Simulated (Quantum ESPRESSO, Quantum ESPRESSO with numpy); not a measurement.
# YN: band edges, effective masses and transport, part 4 of 4

Wanted: the gap, valleys, effective masses and constant-relaxation-time transport of YN.

Quantum ESPRESSO 7.5; DFT PBE, scalar-relativistic, plane waves, PseudoDojo norm-conserving pseudopotentials.

So far, gap on the ground-state mesh (eV): step 2 (a first look on a coarse mesh) 0.173; step 3 (k-mesh 12×12×12, smearing width 0.002 Ry, SCF threshold …) 0.181.

### Step 6. Transport from the interpolated bands

Boltzmann transport with one relaxation time: doping only moves the chemical potential, and τ drops out of the Seebeck and Hall coefficients.

This step: DFT PBE, scalar-relativistic, plane waves, PseudoDojo norm-conserving pseudopotentials (Quantum ESPRESSO with numpy post-processing).

This step gave:

```yaml
hole_density_of_states_mass_at_300_k: 1.15 m_e, all valleys
electron_density_of_states_mass_at_300_k: 0.534 m_e, all valleys; rough where light
gap_used: 0.1813 eV
```

Rigid bands, constant relaxation time; rows that the mesh does not resolve are left out; x, y and z agree. Transport, by row, the first 40 of 47 rows:

| T (K) | doping (cm^-3, + holes) | mu - E_VBM (eV) | S x (uV/K) | sigma/tau x (1/(Ω m s)) | kappa_e/tau x (W/(m K s)) | S² sigma/tau x (W/(m K² s)) | R_H, B along z (cm³/C) | Lorenz number (1e-8 V²/K²) | conductivity mass (m_e) | minority/majority carriers | mean S with tau ~ 1/DOS (uV/K) |
| --- | --- | --- | --- | --- | --- | --- | --- | --- | --- | --- | --- |
| 300 | -1.00e21 | 0.6891 | -20.8 | 8.92e19 | 6.47e14 | 3.86e10 | -0.00526 | 2.42 | 0.316 | 8.20e-14 | -7.6 |
| 300 | -3.00e20 | 0.4407 | -39.1 | 3.43e19 | 2.44e14 | 5.26e10 | -0.0173 | 2.37 | 0.246 | 4.10e-9 | -16.7 |
| 300 | -1.00e20 | 0.3135 | -73.6 | 1.37e19 | 9.05e13 | 7.39e10 | -0.0514 | 2.21 | 0.206 | 1.70e-6 | -40.8 |
| 300 | -1.00e19 | 0.1906 | -218.6 | 1.57e18 | 9.25e12 | 7.50e10 | -0.509 | 1.96 | 0.18 | 0.0019 | -172.7 |
| 300 | -3.00e18 | 0.1541 | -306 | 4.94e17 | 4.14e12 | 4.62e10 | -1.62 | 2.8 | 0.176 | 0.026 | -262.4 |
| 300 | -1.00e18 | 0.1284 | -334.5 | 2.05e17 | 4.74e12 | 2.30e10 | -3.65 | 7.71 | - | 0.18 | -326 |
| 300 | -1.00e17 | 0.1082 | -230.2 | 1.16e17 | 7.16e12 | 6.13e9 | -4.88 | 20.6 | - | 0.82 | -336.3 |
| 300 | 1.00e17 | 0.1031 | -170 | 1.05e17 | 7.77e12 | 3.05e9 | -4.57 | 24.6 | - | 0.82 | -323.2 |
| 300 | 1.00e18 | 0.0832 | 144.9 | 1.01e17 | 8.11e12 | 2.11e9 | -0.634 | 26.9 | - | 0.18 | -158.3 |
| 300 | 3.00e18 | 0.0587 | 350.2 | 1.80e17 | 5.23e12 | 2.21e10 | 1.38 | 9.68 | 0.483 | 0.028 | 158.7 |
| 300 | 1.00e19 | 0.0265 | 322.7 | 5.43e17 | 4.52e12 | 5.66e10 | 0.597 | 2.78 | 0.52 | 0.0024 | 245.3 |
| 300 | 3.00e19 | -0.0067 | 240.9 | 1.61e18 | 9.97e12 | 9.33e10 | 0.203 | 2.07 | 0.526 | 2.30e-4 | 184.1 |
| 300 | 1.00e20 | -0.0534 | 153.4 | 5.30e18 | 3.25e13 | 1.25e11 | 0.0584 | 2.04 | 0.531 | 1.10e-5 | 111.7 |
| 300 | 3.00e20 | -0.1211 | 86.6 | 1.57e19 | 1.03e14 | 1.18e11 | 0.0182 | 2.18 | 0.539 | 2.70e-7 | 55.8 |
| 300 | 1.00e21 | -0.257 | 43.1 | 4.77e19 | 3.44e14 | 8.86e10 | 0.00528 | 2.4 | 0.591 | 4.20e-10 | 16.4 |
| 600 | -1.00e21 | 0.683 | -41.7 | 8.84e19 | 1.26e15 | 1.54e11 | -0.00529 | 2.37 | 0.319 | 1.80e-7 | -15.3 |
| 600 | -3.00e20 | 0.4296 | -77.5 | 3.34e19 | 4.45e14 | 2.01e11 | -0.0174 | 2.22 | 0.253 | 8.20e-5 | -36.9 |
| 600 | -1.00e20 | 0.2941 | -133 | 1.29e19 | 1.63e14 | 2.28e11 | -0.0517 | 2.11 | 0.219 | 0.0034 | -85.4 |
| 600 | -3.00e19 | 0.2019 | -196.7 | 4.51e18 | 8.79e13 | 1.74e11 | -0.153 | 3.25 | - | 0.063 | -157.6 |
| 600 | -1.00e19 | 0.1539 | -190.8 | 2.37e18 | 1.07e14 | 8.64e10 | -0.259 | 7.52 | - | 0.34 | -198.2 |
| 600 | -3.00e18 | 0.1329 | -146.8 | 1.87e18 | 1.27e14 | 4.04e10 | -0.276 | 11.3 | - | 0.71 | -204.9 |
| 600 | -1.00e18 | 0.1267 | -126.5 | 1.77e18 | 1.32e14 | 2.84e10 | -0.27 | 12.4 | - | 0.89 | -203.9 |
| 600 | -1.00e17 | 0.1239 | -116.2 | 1.73e18 | 1.35e14 | 2.34e10 | -0.264 | 13 | - | 0.99 | -202.9 |
| 600 | 1.00e17 | 0.1233 | -113.8 | 1.72e18 | 1.35e14 | 2.24e10 | -0.263 | 13.1 | - | 0.99 | -202.6 |
| 600 | 1.00e18 | 0.1206 | -102.8 | 1.69e18 | 1.38e14 | 1.79e10 | -0.256 | 13.6 | - | 0.89 | -201.1 |
| 600 | 3.00e18 | 0.1146 | -76.4 | 1.63e18 | 1.42e14 | 9.50e9 | -0.236 | 14.5 | - | 0.72 | -196.2 |
| 600 | 1.00e19 | 0.0948 | 24.2 | 1.55e18 | 1.49e14 | 9.11e8 | -0.133 | 16 | - | 0.35 | -163 |
| 600 | 3.00e19 | 0.0533 | 197.1 | 2.03e18 | 1.23e14 | 7.90e10 | 0.0574 | 10.1 | - | 0.076 | -14.1 |
| 600 | 1.00e20 | -0.0155 | 221.1 | 5.28e18 | 9.77e13 | 2.58e11 | 0.0511 | 3.08 | 0.538 | 0.0066 | 132.4 |
| 600 | 3.00e20 | -0.1001 | 154 | 1.52e19 | 2.06e14 | 3.60e11 | 0.018 | 2.26 | 0.558 | 4.30e-4 | 98.8 |
| 600 | 1.00e21 | -0.2418 | 94.9 | 4.68e19 | 7.26e14 | 4.22e11 | 0.00527 | 2.59 | 0.602 | 8.40e-6 | 35.1 |
| 900 | -1.00e21 | 0.6726 | -62.2 | 8.72e19 | 1.80e15 | 3.38e11 | -0.00532 | 2.3 | 0.323 | 3.50e-5 | -24.5 |
| 900 | -3.00e20 | 0.411 | -110.8 | 3.23e19 | 6.41e14 | 3.97e11 | -0.0175 | 2.2 | 0.263 | 0.0034 | -60.3 |
| 900 | -1.00e20 | 0.2675 | -159.2 | 1.30e19 | 3.70e14 | 3.30e11 | -0.0467 | 3.16 | - | 0.061 | -115.4 |
| 900 | -3.00e19 | 0.1849 | -146.1 | 6.95e18 | 4.49e14 | 1.48e11 | -0.0769 | 7.18 | - | 0.38 | -153.6 |
| 900 | -1.00e19 | 0.1573 | -109.8 | 5.83e18 | 5.10e14 | 7.02e10 | -0.0781 | 9.73 | - | 0.72 | -159.4 |
| 900 | -3.00e18 | 0.1475 | -91.2 | 5.54e18 | 5.32e14 | 4.61e10 | -0.0754 | 10.7 | - | 0.91 | -159.3 |
| 900 | -1.00e18 | 0.1448 | -85.3 | 5.48e18 | 5.38e14 | 3.99e10 | -0.0743 | 10.9 | - | 0.97 | -159 |
| 900 | -1.00e17 | 0.1435 | -82.6 | 5.45e18 | 5.40e14 | 3.72e10 | -0.0737 | 11 | - | 1 | -158.8 |
| 900 | 1.00e17 | 0.1432 | -82 | 5.44e18 | 5.41e14 | 3.66e10 | -0.0736 | 11.1 | - | 1 | -158.8 |

Mean of the diagonal. Seebeck coefficient against p-type doping:

| p-type doping (cm^-3) | 300 K (μV/K) | 600 K (μV/K) | 900 K (μV/K) |
| --- | --- | --- | --- |
| 1.0e17 | -170 | -114 | -82 |
| 1.0e18 | 145 | -103 | -79.3 |
| 3.0e18 | 350 | -76.4 | -73 |
| 1.0e19 | 323 | 24.2 | -49.8 |
| 3.0e19 | 241 | 197 | 21.4 |
| 1.0e20 | 153 | 221 | 177 |
| 3.0e20 | 86.6 | 154 | 202 |
| 1.0e21 | 43.1 | 94.9 | 148 |

Density of states against energy, zero at the valence-band maximum; read off at these points:

energy (eV), density of states (states/eV/cell) and a bar:
```
    -1.50       3.47 ##############################
    -1.42       2.87 #########################
    -1.40       2.43 #####################
    -1.30       2.12 ##################
    -1.20       2.04 ##################
    -1.10       1.72 ###############
    -1.04       1.82 ################
    -1.00       1.39 ############
    -0.98       1.78 ###############
    -0.92       1.63 ##############
    -0.90       1.36 ############
    -0.80       1.34 ############
    -0.70       1.11 ##########
    -0.60       1.09 #########
    -0.50       0.80 #######
    -0.40       0.41 ####
    -0.30       0.24 ##
    -0.20       0.16 #
    -0.10       0.09 #
     0.00       0.01 
     0.10       0.00 
     0.20       0.01 
     0.30       0.03 
     0.40       0.04 
     0.50       0.08 #
     0.60       0.09 #
     0.70       0.11 #
     0.80       0.11 #
     0.90       0.14 #
     1.00       0.17 #
     1.10       0.18 ##
     1.20       0.20 ##
     1.30       0.25 ##
     1.40       0.25 ##
     1.50       0.28 ##
     1.60       0.29 ###
```

The hot, lightly doped rows show conduction by both carriers. Its onset is set by the gap, which a semilocal level does not get right.

Settings: bands on 24×24×24 points, 2526 star functions (5 a point), sums on 120×120×120; no shift of the gap.

The thermal density-of-states mass of electrons, 0.53 mₑ, agrees with 0.49 mₑ from the curvature and the valley count.

### Step 7. Outcome

```json
{
 "gap": "0.181 eV, indirect",
 "valence-band maximum": "Γ",
 "conduction-band minimum": "X",
 "electron masses (mₑ)": "0.106, 0.106, 1.15",
 "electron valleys": "3",
 "hole masses along [100], from the top branch down (mₑ)": "1.02, 1.02, 0.166",
 "hole masses along [111], from the top branch down (mₑ)": "0.486, 0.486, 0.257",
 "Seebeck coefficient at 300 K, n-type 1e19 cm⁻³ (x, y, z)": "-219, -219, -219 µV/K",
 "Seebeck coefficient at 300 K, p-type 1e19 cm⁻³ (x, y, z)": "323, 323, 323 µV/K"
}
```

In words: YN has an indirect gap of 0.18 eV at this level, from Γ to X. The conduction valley is strongly anisotropic: its heaviest mass is 11 times its lightest. The valence top is 3-fold degenerate, so holes have several branches whose masses depend on direction. Spin–orbit coupling, left out here, would split a branch off, which lowers the hole density of states and the p-type Seebeck coefficient. At 1e20 cm⁻³ and 300 K the power factor over τ is larger for holes, by a factor of 1.7; equal relaxation times are assumed, which favours heavy bands. At low doping and high temperature, carriers excited across this gap cut the Seebeck coefficient and raise the Lorenz number. Semilocal functionals usually give gaps that are too small, and light masses that are too light along with them. Spin–orbit coupling is left out, which can shift and split bands of the heavier elements.

Wall times in the study that this comes from, which may hold more runs than are used here (Quantum ESPRESSO's pw.x, PBE, YN, 2 atoms, cutoff 84 Ry), all on 4 MPI ranks of AMD EPYC 9R45 (Zen 5), shared host:

| run | k-mesh | dense mesh | wall time |
| --- | --- | --- | --- |
| SCF | 6×6×6 | – | 2.2 s |
| SCF | 12×12×12 | – | 6.3 s |
| states at fixed density | 24×24×24 | 24×24×24 | 11 s |
| bands at fixed density | – | – | 6.2 s |

Each time is that of one step. Some steps read the files of earlier runs, which need not all be listed here.

[Launcher and loader lines and one remark on files are left out of these logs.]

[Logs are printed without paths, hosts, clocks, repeated set-up lines and the standing remarks that a program may print on its own settings, such as how far it seeks lower states.]

[Hosts, paths, dates, database ids (printed as entryN), source tags and the programs' standing remarks are cut or masked in the printed files.]
